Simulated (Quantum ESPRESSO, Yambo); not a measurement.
**A GW run on Cs2InAgBr6 (Fm-3m) in Yambo, with inputs changed**

A base run on Cs2InAgBr6 (Fm-3m), then changed inputs.

Program: Yambo 5.3.0. Level of theory: PBEsol and many-body steps on it, plane waves. Results are calculated unless marked as measured.

## (1) Starting point

It takes space group Fm-3m (No. 225, cubic). The conventional cell has a = 11.000 Å, b = 11.000 Å, c = 11.000 Å, α = 90.00°, β = 90.00°, γ = 90.00°. Nearest to Cs lie 12 Br at 3.89 Å. Nearest to In lie 6 Br at 2.68 Å. Nearest to Ag lie 6 Br at 2.82 Å. Nearest to Br lie 1 In at 2.68 Å and 1 Ag at 2.82 Å and 4 Cs at 3.89 Å. Farther neighbours and most contacts between anions are not listed.

As a file:

```xyz
10
Lattice="0.0000 5.5000 5.5000 5.5000 0.0000 5.5000 5.5000 5.5000 0.0000" Properties=species:S:1:pos:R:3 pbc="T T T"
Cs    8.2500    8.2500    8.2500
Cs    2.7500    2.7500    2.7500
In    0.0000    0.0000    0.0000
Ag    5.5000    5.5000    5.5000
Br    2.6841    5.5000    5.5000
Br    5.5000    5.5000    2.6841
Br    8.3159    5.5000    5.5000
Br    5.5000    2.6841    5.5000
Br    5.5000    8.3159    5.5000
Br    5.5000    5.5000    8.3159
```

The lattice is a measured one from papers, the positions are the Materials Project's; both are kept fixed. Spin-orbit coupling is left out unless a step names it.

## (2) Base

This step: Yambo 5.3.0; G0W0 on PBEsol, plane waves, norm-conserving pseudopotentials.

Now the one-shot GW correction: screening in the RPA, then the self-energy of the levels asked for.

gw1.in reads:

```
HF_and_locXC
gw0
dyson
ppa
em1d
rim_cut
RandQpts= 1000000
RandGvec= 1 RL
EXXRLvcs= 80 Ry
VXCRLvcs= 320 Ry
Chimod= "HARTREE"
% BndsRnXp
 1 | 171 |
%
NGsBlkXp= 4 Ry
% LongDrXp
 1 | 1 | 1 |
%
% GbndRnge
 1 | 171 |
%
DysSolver= "n"
ExtendOut
PPAPntXp= 27.21138 eV
% QPkrange
 1 | 1 | 79 | 82 |
%
```

Command:

```sh
> OMP_NUM_THREADS=2 mpirun -n 16 yambo -F gw1.in -J gw1 -C gw1 > gw1.log
```

The program printed:

```text
 Yambo, version 5.3.0

 [02] CORE Variables Setup
 =========================

  [... cell, symmetries and grids as in the set-up ...]

  [02.05] Energies & Occupations
  ==============================

  [X] === General ===
  [X] Electronic Temperature                        :  0.000000  0.000000 [eV K]
  [X] Bosonic    Temperature                        :  0.000000  0.000000 [eV K]
  [X] Finite Temperature mode                       : no
  [X] El. density                                   :  0.48084E+24 [cm-3]
  [X] Fermi Level                                   :  5.403775 [eV]

  [X] === Gaps and Widths ===
  [X] Conduction Band Min                           :  0.129277 [eV]
  [X] Valence Band Max                              :  0.000000 [eV]
  [X] Filled Bands                                  :   80
  [X] Empty Bands                                   :   81  171
  [X] Direct Gap                                    :  0.129277 [eV]
  [X] Direct Gap localized at k                     :  1
  [X] Indirect Gap                                  :  0.129277 [eV]
  [X] Indirect Gap between kpts                     :  1  1
  [X] Last valence band width                       :  0.537478 [eV]
  [X] 1st conduction band width                     :  2.835585 [eV]

 [03] Transferred momenta grid and indexing
 ==========================================

 IBZ Q-points                                      :   8
 BZ  Q-points                                      :   64

 K/Q-points units:
 rlu = crystal or reduced units; cc = cartesian coordinates; iku = interal k-units

 Q [1]          [rlu]:  0.000000  0.000000  0.000000
 Q [2]          [rlu]:  0.43563E-17  0.43563E-17  0.25000
 Q [3]          [rlu]: -0.18311E-16  0.94444E-17 -0.50000
 Q [4]          [rlu]:  0.30218E-16  0.25000      0.25000
 Q [5]          [rlu]:  0.47550E-16  0.25000      0.50000
 Q [6]          [rlu]:  0.94444E-17  0.25000     -0.25000
 Q [7]          [rlu]: -0.60436E-16 -0.50000     -0.50000
 Q [8]          [rlu]:  0.250000 -0.500000 -0.250000

 [04] Coloumb potential Random Integration (RIM)
 ===============================================

  [04.01] RIM initialization
  ==========================

  * Diagonal components only detected *

  8 x (sBL volume)        :  0.013808 [a.u.]
  sBZ random points       :  1000000
  Points outside the sBZ  :   7987327
  RL volume               :  0.110465 [a.u.]
  Integrated volume       :  0.110640 [a.u.]

  [04.02] RIM integrals
  =====================

  Gamma point sphere radius             :  0.043517 [a.u.]
  Points outside the sphere             :   799513
  [Int_sBZ(q=0) 1/q^2]*(Vol_sBZ)^(-1/3) =:  7.764325
                                 should be <:  7.795600

  Summary of Coulomb integrals for non-metallic bands |Q|[au] RIM/Bare

  Q [1] 0.100000E-4 0.995988 * Q [2] 0.130885 1.065840
  Q [4] 0.151133 1.065697 * Q [6] 0.213734 1.027469
  Q [5] 0.250625 1.020633 * Q [3] 0.261769 1.018109
  Q [7] 0.302265 1.014668 * Q [8] 0.337943 1.011659

 [05] Dipoles
 ============

  [05.01] Setup: observables and procedures
  =========================================

  [WARNING] [x,Vnl] slows the Dipoles computation. To neglect it rename the ns.kb_pp file

 [06] Dynamic Dielectric Matrix (PPA)
 ====================================

 [SLK-Inversion]  Pools        :   4
 [SLK-Inversion]  BLACS grid   :  2  2

 [WR./gw1//ndb.pp]---------------------------------------------------------------
  Brillouin Zone Q/K grids (IBZ/BZ)                :    8   64    8   64
  RL vectors                                       :  30395 [WF]
  Coulomb cutoff potential                         : none
  Electronic Temperature                           :  0.000000 [K]
  Bosonic    Temperature                           :  0.000000 [K]
  PPA    diel. fun.  energies                      : Perdew, Burke & Ernzerhof SOL(X)+Perdew, Burke & Ernzerhof SOL(C)
  wavefunctions                                    : Perdew, Burke & Ernzerhof SOL(X)+Perdew, Burke & Ernzerhof SOL(C)
  Global Gauge                                     : length
  X matrix size                                    :   331
  X band range                                     :    1  171
  X e/h energy range                               : -1.000000 -1.000000 [eV]
  X Time ordering                                  : R
  X Hxc Kernel                                     : HARTREE
  X Drude frequency                                :  0.000000  0.000000
  X poles                                          :  100.0000 [o/o]
  RL vectors in the sum                            :  30395
  [r,Vnl] included                                 : yes
  Field direction                                  :  0.577350E-5  0.577350E-5  0.577350E-5
  BZ energy Double Grid                            : no
  BZ energy DbGd points                            : 0
  BZ Q point size factor                           : -1.000000
  X Optical Averaged directions                    : none

 [07] Local Exchange-Correlation + Non-Local Fock
 ================================================

 [VXC] Plane waves :  217287
 [EXS] Plane waves :  27317

 QP @ state[ 1 ] K range:  1  1
 QP @ state[ 1 ] b range:   79   82

 [xc] Functional : Perdew, Burke & Ernzerhof SOL(X)+Perdew, Burke & Ernzerhof SOL(C)
 [xc] LIBXC used to calculate xc functional
  PP Number of Atomic Species                      :   4
  NLCC RL compoments                               :  217287
  PP Number of Atomic Species                      :   4
  NLCC RL compoments                               :  217287

 [xc] E_xc :  -110.3483 [Ha]
      E_xc :  -220.6966 [Ry]

  Local XC kind (lXC) : Perdew, Burke & Ernzerhof SOL(X)+Perdew, Burke & Ernzerhof SOL(C)
  Non-Local XC kind (nlXC) : Hartree-Fock

  Corrections @ K [1] :  [eV]
 <79|nlXC|79> = -24.12885  0.70520E-17 <79|lXC|79> = -19.48394  0.37763E-15
 <80|nlXC|80> = -24.12888  0.44133E-17 <80|lXC|80> = -19.48394 -0.18882E-15
 <81|nlXC|81> = -9.834022 -0.12905E-17 <81|lXC|81> = -13.06663  0.18882E-15
 <82|nlXC|82> = -3.817904  0.58779E-19 <82|lXC|82> = -7.688857  0.15379E-20

 [08] Dyson equation: Newton solver
 ==================================

  [08.01] G0W0 (W PPA)
  ====================

  [  GW  ] Bands range     :    1  171
  [GW/PPA] G damping       :  0.100000 [eV]

  QP @ state[ 1 ] K range:  1  1
  QP @ state[ 1 ] b range:   79   82

   Sc/G bands                                       :    1  171
   Sc/G damping                                     :  0.100000 ev
   Sc bands terminator                              : no
   Sx RL components                                 :  27317

   QP @ state[ 1 ] K range                          :  1  1
   QP @ state[ 1 ] b range                          :   79   82
   GF energies kind                                 : Perdew, Burke & Ernzerhof SOL(X)+Perdew, Burke & Ernzerhof SOL(C)
   GF WF`s kind                                     : Perdew, Burke & Ernzerhof SOL(X)+Perdew, Burke & Ernzerhof SOL(C)
   Xs energies kind                                 : Perdew, Burke & Ernzerhof SOL(X)+Perdew, Burke & Ernzerhof SOL(C)
   Xs WF`s kind                                     : Perdew, Burke & Ernzerhof SOL(X)+Perdew, Burke & Ernzerhof SOL(C)

 [11] Game Over & Game summary
```

It took 5 min on 16 MPI ranks of Arm Neoverse V2, shared host; peak memory 38 GiB; 2.2 h of CPU time.

This step gave:

| Quantity | Value |
| --- | --- |
| G0W0 gap on the points computed | 2.267 eV |
| starting gap on the mesh | 0.1293 eV |
| k of the valence top | 0, 0, 0 |
| k of the conduction bottom | 0, 0, 0 |
| least direct G0W0 gap on the computed points | 2.267 eV |
| Z at the valence top | 0.7923 |
| Z at the conduction bottom | 0.8229 |

The gap on the mesh goes from 0.13 eV to 2.27 eV, a correction of +2.14 eV.

## (3) No random integration

gw2.in reads:

```
HF_and_locXC
gw0
dyson
ppa
em1d
rim_cut
RandQpts= 0
RandGvec= 1 RL
EXXRLvcs= 80 Ry
VXCRLvcs= 320 Ry
Chimod= "HARTREE"
% BndsRnXp
 1 | 171 |
%
NGsBlkXp= 4 Ry
% LongDrXp
 1 | 1 | 1 |
%
% GbndRnge
 1 | 171 |
%
DysSolver= "n"
ExtendOut
PPAPntXp= 27.21138 eV
% QPkrange
 1 | 1 | 79 | 82 |
%
```

Command:

```sh
> OMP_NUM_THREADS=2 mpirun -n 16 yambo -F gw2.in -J gw2,gw1_W -C gw2 > gw2.log
```

The program printed:

```text
 Yambo, version 5.3.0

 [02] CORE Variables Setup
 =========================

  [... cell, symmetries and grids as in the set-up ...]

  [02.05] Energies & Occupations
  ==============================

  [X] === General ===
  [X] Electronic Temperature                        :  0.000000  0.000000 [eV K]
  [X] Bosonic    Temperature                        :  0.000000  0.000000 [eV K]
  [X] Finite Temperature mode                       : no
  [X] El. density                                   :  0.48084E+24 [cm-3]
  [X] Fermi Level                                   :  5.403775 [eV]

  [X] === Gaps and Widths ===
  [X] Conduction Band Min                           :  0.129277 [eV]
  [X] Valence Band Max                              :  0.000000 [eV]
  [X] Filled Bands                                  :   80
  [X] Empty Bands                                   :   81  171
  [X] Direct Gap                                    :  0.129277 [eV]
  [X] Direct Gap localized at k                     :  1
  [X] Indirect Gap                                  :  0.129277 [eV]
  [X] Indirect Gap between kpts                     :  1  1
  [X] Last valence band width                       :  0.537478 [eV]
  [X] 1st conduction band width                     :  2.835585 [eV]

 [03] Transferred momenta grid and indexing
 ==========================================

 IBZ Q-points                                      :   8
 BZ  Q-points                                      :   64

 K/Q-points units:
 rlu = crystal or reduced units; cc = cartesian coordinates; iku = interal k-units

 Q [1]          [rlu]:  0.000000  0.000000  0.000000
 Q [2]          [rlu]:  0.43563E-17  0.43563E-17  0.25000
 Q [3]          [rlu]: -0.18311E-16  0.94444E-17 -0.50000
[...]
Q [7]          [rlu]: -0.60436E-16 -0.50000     -0.50000
 Q [8]          [rlu]:  0.250000 -0.500000 -0.250000

 [04] Dipoles
 ============

  [04.01] Setup: observables and procedures
  =========================================

 [05] Dynamic Dielectric Matrix (PPA)
 ====================================

   Sc/G bands                                       :    1  171
   Sc/G damping                                     :  0.100000 ev
   Sc bands terminator                              : no
   Sx RL components                                 :  27317

   QP @ state[ 1 ] K range                          :  1  1
   QP @ state[ 1 ] b range                          :   79   82
   GF energies kind                                 : Perdew, Burke & Ernzerhof SOL(X)+Perdew, Burke & Ernzerhof SOL(C)
   GF WF`s kind                                     : Perdew, Burke & Ernzerhof SOL(X)+Perdew, Burke & Ernzerhof SOL(C)
   Xs energies kind                                 : Perdew, Burke & Ernzerhof SOL(X)+Perdew, Burke & Ernzerhof SOL(C)
   Xs WF`s kind                                     : Perdew, Burke & Ernzerhof SOL(X)+Perdew, Burke & Ernzerhof SOL(C)

 [10] Game Over & Game summary
```

Run time: 62 s. Hardware: 16 MPI ranks; peak memory 37 GiB; 27 min of CPU time.

Numbers from this step:

| Quantity | Value |
| --- | --- |
| G0W0 gap on the points computed | 2.248 eV |
| starting gap on the mesh | 0.1293 eV |
| k of the valence top | 0, 0, 0 |
| k of the conduction bottom | 0, 0, 0 |
| least direct G0W0 gap on the computed points | 2.248 eV |
| Z at the valence top | 0.7950 |
| Z at the conduction bottom | 0.8257 |

## (4) Pole fitted at another frequency

gw4.in reads:

```
HF_and_locXC
gw0
dyson
ppa
em1d
rim_cut
RandQpts= 1000000
RandGvec= 1 RL
EXXRLvcs= 80 Ry
VXCRLvcs= 320 Ry
Chimod= "HARTREE"
% BndsRnXp
 1 | 171 |
%
NGsBlkXp= 4 Ry
% LongDrXp
 1 | 1 | 1 |
%
% GbndRnge
 1 | 171 |
%
DysSolver= "n"
ExtendOut
PPAPntXp= 15 eV
% QPkrange
 1 | 1 | 79 | 82 |
%
```

Command:

```sh
> OMP_NUM_THREADS=2 mpirun -n 16 yambo -F gw4.in -J gw4 -C gw4 > gw4.log
```

The program printed:

```text
 Yambo, version 5.3.0

 [02] CORE Variables Setup
 =========================

  [... cell, symmetries and grids as in the set-up ...]

  [02.05] Energies & Occupations
  ==============================

  [X] === General ===
  [X] Electronic Temperature                        :  0.000000  0.000000 [eV K]
  [X] Bosonic    Temperature                        :  0.000000  0.000000 [eV K]
  [X] Finite Temperature mode                       : no
  [X] El. density                                   :  0.48084E+24 [cm-3]
[...]
Sx RL components                                 :  27317

   QP @ state[ 1 ] K range                          :  1  1
   QP @ state[ 1 ] b range                          :   79   82
   GF energies kind                                 : Perdew, Burke & Ernzerhof SOL(X)+Perdew, Burke & Ernzerhof SOL(C)
   GF WF`s kind                                     : Perdew, Burke & Ernzerhof SOL(X)+Perdew, Burke & Ernzerhof SOL(C)
   Xs energies kind                                 : Perdew, Burke & Ernzerhof SOL(X)+Perdew, Burke & Ernzerhof SOL(C)
   Xs WF`s kind                                     : Perdew, Burke & Ernzerhof SOL(X)+Perdew, Burke & Ernzerhof SOL(C)

 [11] Game Over & Game summary
```

It took 4.8 min on 16 MPI ranks; peak memory 37 GiB; 2.1 h of CPU time.

Numbers from this step:

* G0W0 gap on the points computed: 2.271 eV
* starting gap on the mesh: 0.1293 eV
* k of the valence top: 0, 0, 0
* k of the conduction bottom: 0, 0, 0
* least direct G0W0 gap on the computed points: 2.271 eV

Against G0W0 in Yambo (4×4×4 mesh, 171 bands, screening to 54.4 eV, Godby-Needs plasmon pole), the gap moves by +0.004 eV.

## (5) Core charge in Vxc

gw5.in reads:

```
HF_and_locXC
gw0
dyson
ppa
em1d
rim_cut
RandQpts= 1000000
RandGvec= 1 RL
EXXRLvcs= 80 Ry
VXCRLvcs= 320 Ry
Chimod= "HARTREE"
% BndsRnXp
 1 | 171 |
%
NGsBlkXp= 4 Ry
% LongDrXp
 1 | 1 | 1 |
%
% GbndRnge
 1 | 171 |
%
DysSolver= "n"
ExtendOut
PPAPntXp= 27.21138 eV
% QPkrange
 1 | 1 | 79 | 82 |
%
UseNLCC
```

Command:

```sh
> OMP_NUM_THREADS=2 mpirun -n 16 yambo -F gw5.in -J gw5,gw1_W -C gw5 > gw5.log
```

The program printed:

```text
 Yambo, version 5.3.0

 [02] CORE Variables Setup
 =========================

  [... cell, symmetries and grids as in the set-up ...]

  [02.05] Energies & Occupations
  ==============================

  [X] === General ===
  [X] Electronic Temperature                        :  0.000000  0.000000 [eV K]
  [X] Bosonic    Temperature                        :  0.000000  0.000000 [eV K]
  [X] Finite Temperature mode                       : no
  [X] El. density                                   :  0.48084E+24 [cm-3]
[...]
Sx RL components                                 :  27317

   QP @ state[ 1 ] K range                          :  1  1
   QP @ state[ 1 ] b range                          :   79   82
   GF energies kind                                 : Perdew, Burke & Ernzerhof SOL(X)+Perdew, Burke & Ernzerhof SOL(C)
   GF WF`s kind                                     : Perdew, Burke & Ernzerhof SOL(X)+Perdew, Burke & Ernzerhof SOL(C)
   Xs energies kind                                 : Perdew, Burke & Ernzerhof SOL(X)+Perdew, Burke & Ernzerhof SOL(C)
   Xs WF`s kind                                     : Perdew, Burke & Ernzerhof SOL(X)+Perdew, Burke & Ernzerhof SOL(C)

 [11] Game Over & Game summary
```

Wall time 65 s (16 MPI ranks); peak memory 37 GiB; 27 min of CPU time.

This step gave:

```
G0W0 gap on the points computed              : 2.255 eV
starting gap on the mesh                     : 0.1293 eV
k of the valence top                         : 0, 0, 0
k of the conduction bottom                   : 0, 0, 0
least direct G0W0 gap on the computed points : 2.255 eV
```

Against G0W0 in Yambo (4×4×4 mesh, 171 bands, screening to 54.4 eV, Godby-Needs plasmon pole), the gap moves by −0.012 eV.

## (6) Exchange cutoff

gw7.in reads:

```
HF_and_locXC
gw0
dyson
ppa
em1d
rim_cut
RandQpts= 1000000
RandGvec= 1 RL
EXXRLvcs= 160 Ry
VXCRLvcs= 320 Ry
Chimod= "HARTREE"
% BndsRnXp
 1 | 171 |
%
NGsBlkXp= 4 Ry
% LongDrXp
 1 | 1 | 1 |
%
% GbndRnge
 1 | 171 |
%
DysSolver= "n"
ExtendOut
PPAPntXp= 27.21138 eV
% QPkrange
 1 | 1 | 79 | 82 |
%
```

Command:

```sh
> OMP_NUM_THREADS=2 mpirun -n 16 yambo -F gw7.in -J gw7,gw1_W -C gw7 > gw7.log
```

The program printed:

```text
 Yambo, version 5.3.0

 [02] CORE Variables Setup
 =========================

  [... cell, symmetries and grids as in the set-up ...]

  [02.05] Energies & Occupations
  ==============================

  [X] === General ===
  [X] Electronic Temperature                        :  0.000000  0.000000 [eV K]
  [X] Bosonic    Temperature                        :  0.000000  0.000000 [eV K]
  [X] Finite Temperature mode                       : no
  [X] El. density                                   :  0.48084E+24 [cm-3]
  [X] Fermi Level                                   :  5.403775 [eV]

  [X] === Gaps and Widths ===
  [X] Conduction Band Min                           :  0.129277 [eV]
  [X] Valence Band Max                              :  0.000000 [eV]
  [X] Filled Bands                                  :   80
  [X] Empty Bands                                   :   81  171
  [X] Direct Gap                                    :  0.129277 [eV]
  [X] Direct Gap localized at k                     :  1
  [X] Indirect Gap                                  :  0.129277 [eV]
  [X] Indirect Gap between kpts                     :  1  1
  [X] Last valence band width                       :  0.537478 [eV]
  [X] 1st conduction band width                     :  2.835585 [eV]

 [03] Transferred momenta grid and indexing
 ==========================================

 IBZ Q-points                                      :   8
 BZ  Q-points                                      :   64

 K/Q-points units:
 rlu = crystal or reduced units; cc = cartesian coordinates; iku = interal k-units

 Q [1]          [rlu]:  0.000000  0.000000  0.000000
 Q [2]          [rlu]:  0.43563E-17  0.43563E-17  0.25000
 Q [3]          [rlu]: -0.18311E-16  0.94444E-17 -0.50000
[...]
Q [7]          [rlu]: -0.60436E-16 -0.50000     -0.50000
 Q [8]          [rlu]:  0.250000 -0.500000 -0.250000

 [04] Coloumb potential Random Integration (RIM)
 ===============================================

 Summary of Coulomb integrals for non-metallic bands |Q|[au] RIM/Bare

 Q [1] 0.100000E-4 0.995988 * Q [2] 0.130885 1.065840
 Q [4] 0.151133 1.065697 * Q [6] 0.213734 1.027469
 Q [5] 0.250625 1.020633 * Q [3] 0.261769 1.018109
 Q [7] 0.302265 1.014668 * Q [8] 0.337943 1.011659

 [05] Dipoles
 ============

  [05.01] Setup: observables and procedures
  =========================================

 [06] Dynamic Dielectric Matrix (PPA)
 ====================================

   Sc/G bands                                       :    1  171
   Sc/G damping                                     :  0.100000 ev
   Sc bands terminator                              : no
   Sx RL components                                 :   76849

   QP @ state[ 1 ] K range                          :  1  1
   QP @ state[ 1 ] b range                          :   79   82
   GF energies kind                                 : Perdew, Burke & Ernzerhof SOL(X)+Perdew, Burke & Ernzerhof SOL(C)
   GF WF`s kind                                     : Perdew, Burke & Ernzerhof SOL(X)+Perdew, Burke & Ernzerhof SOL(C)
   Xs energies kind                                 : Perdew, Burke & Ernzerhof SOL(X)+Perdew, Burke & Ernzerhof SOL(C)
   Xs WF`s kind                                     : Perdew, Burke & Ernzerhof SOL(X)+Perdew, Burke & Ernzerhof SOL(C)

 [11] Game Over & Game summary
```

Wall time 64 s (16 MPI ranks); peak memory 37 GiB; 27 min of CPU time.

Numbers from this step:

```yaml
g0w0_gap_on_the_points_computed: 2.268 eV
starting_gap_on_the_mesh: 0.1293 eV
k_of_the_valence_top: 0, 0, 0
k_of_the_conduction_bottom: 0, 0, 0
least_direct_g0w0_gap_on_the_computed_points: 2.268 eV
z_at_the_valence_top: 0.7923
z_at_the_conduction_bottom: 0.8229
```

(Continued in part 2 of 2.)

[Paths, hosts, dates, memory and timing lines, banners, echoed tables and standing remarks are left out of the program output.]

[Logs are printed without paths, hosts, clocks, repeated set-up lines and the standing remarks that a program may print on its own settings, such as how far it seeks lower states.]

[Runs of the session that timed out or met a known fault of the program may be left out.]

[Hosts, paths, dates, database ids (printed as entryN), source tags and the programs' standing remarks are cut or masked in the printed files.]

[This study's Quantum ESPRESSO runs used version 7.5.]
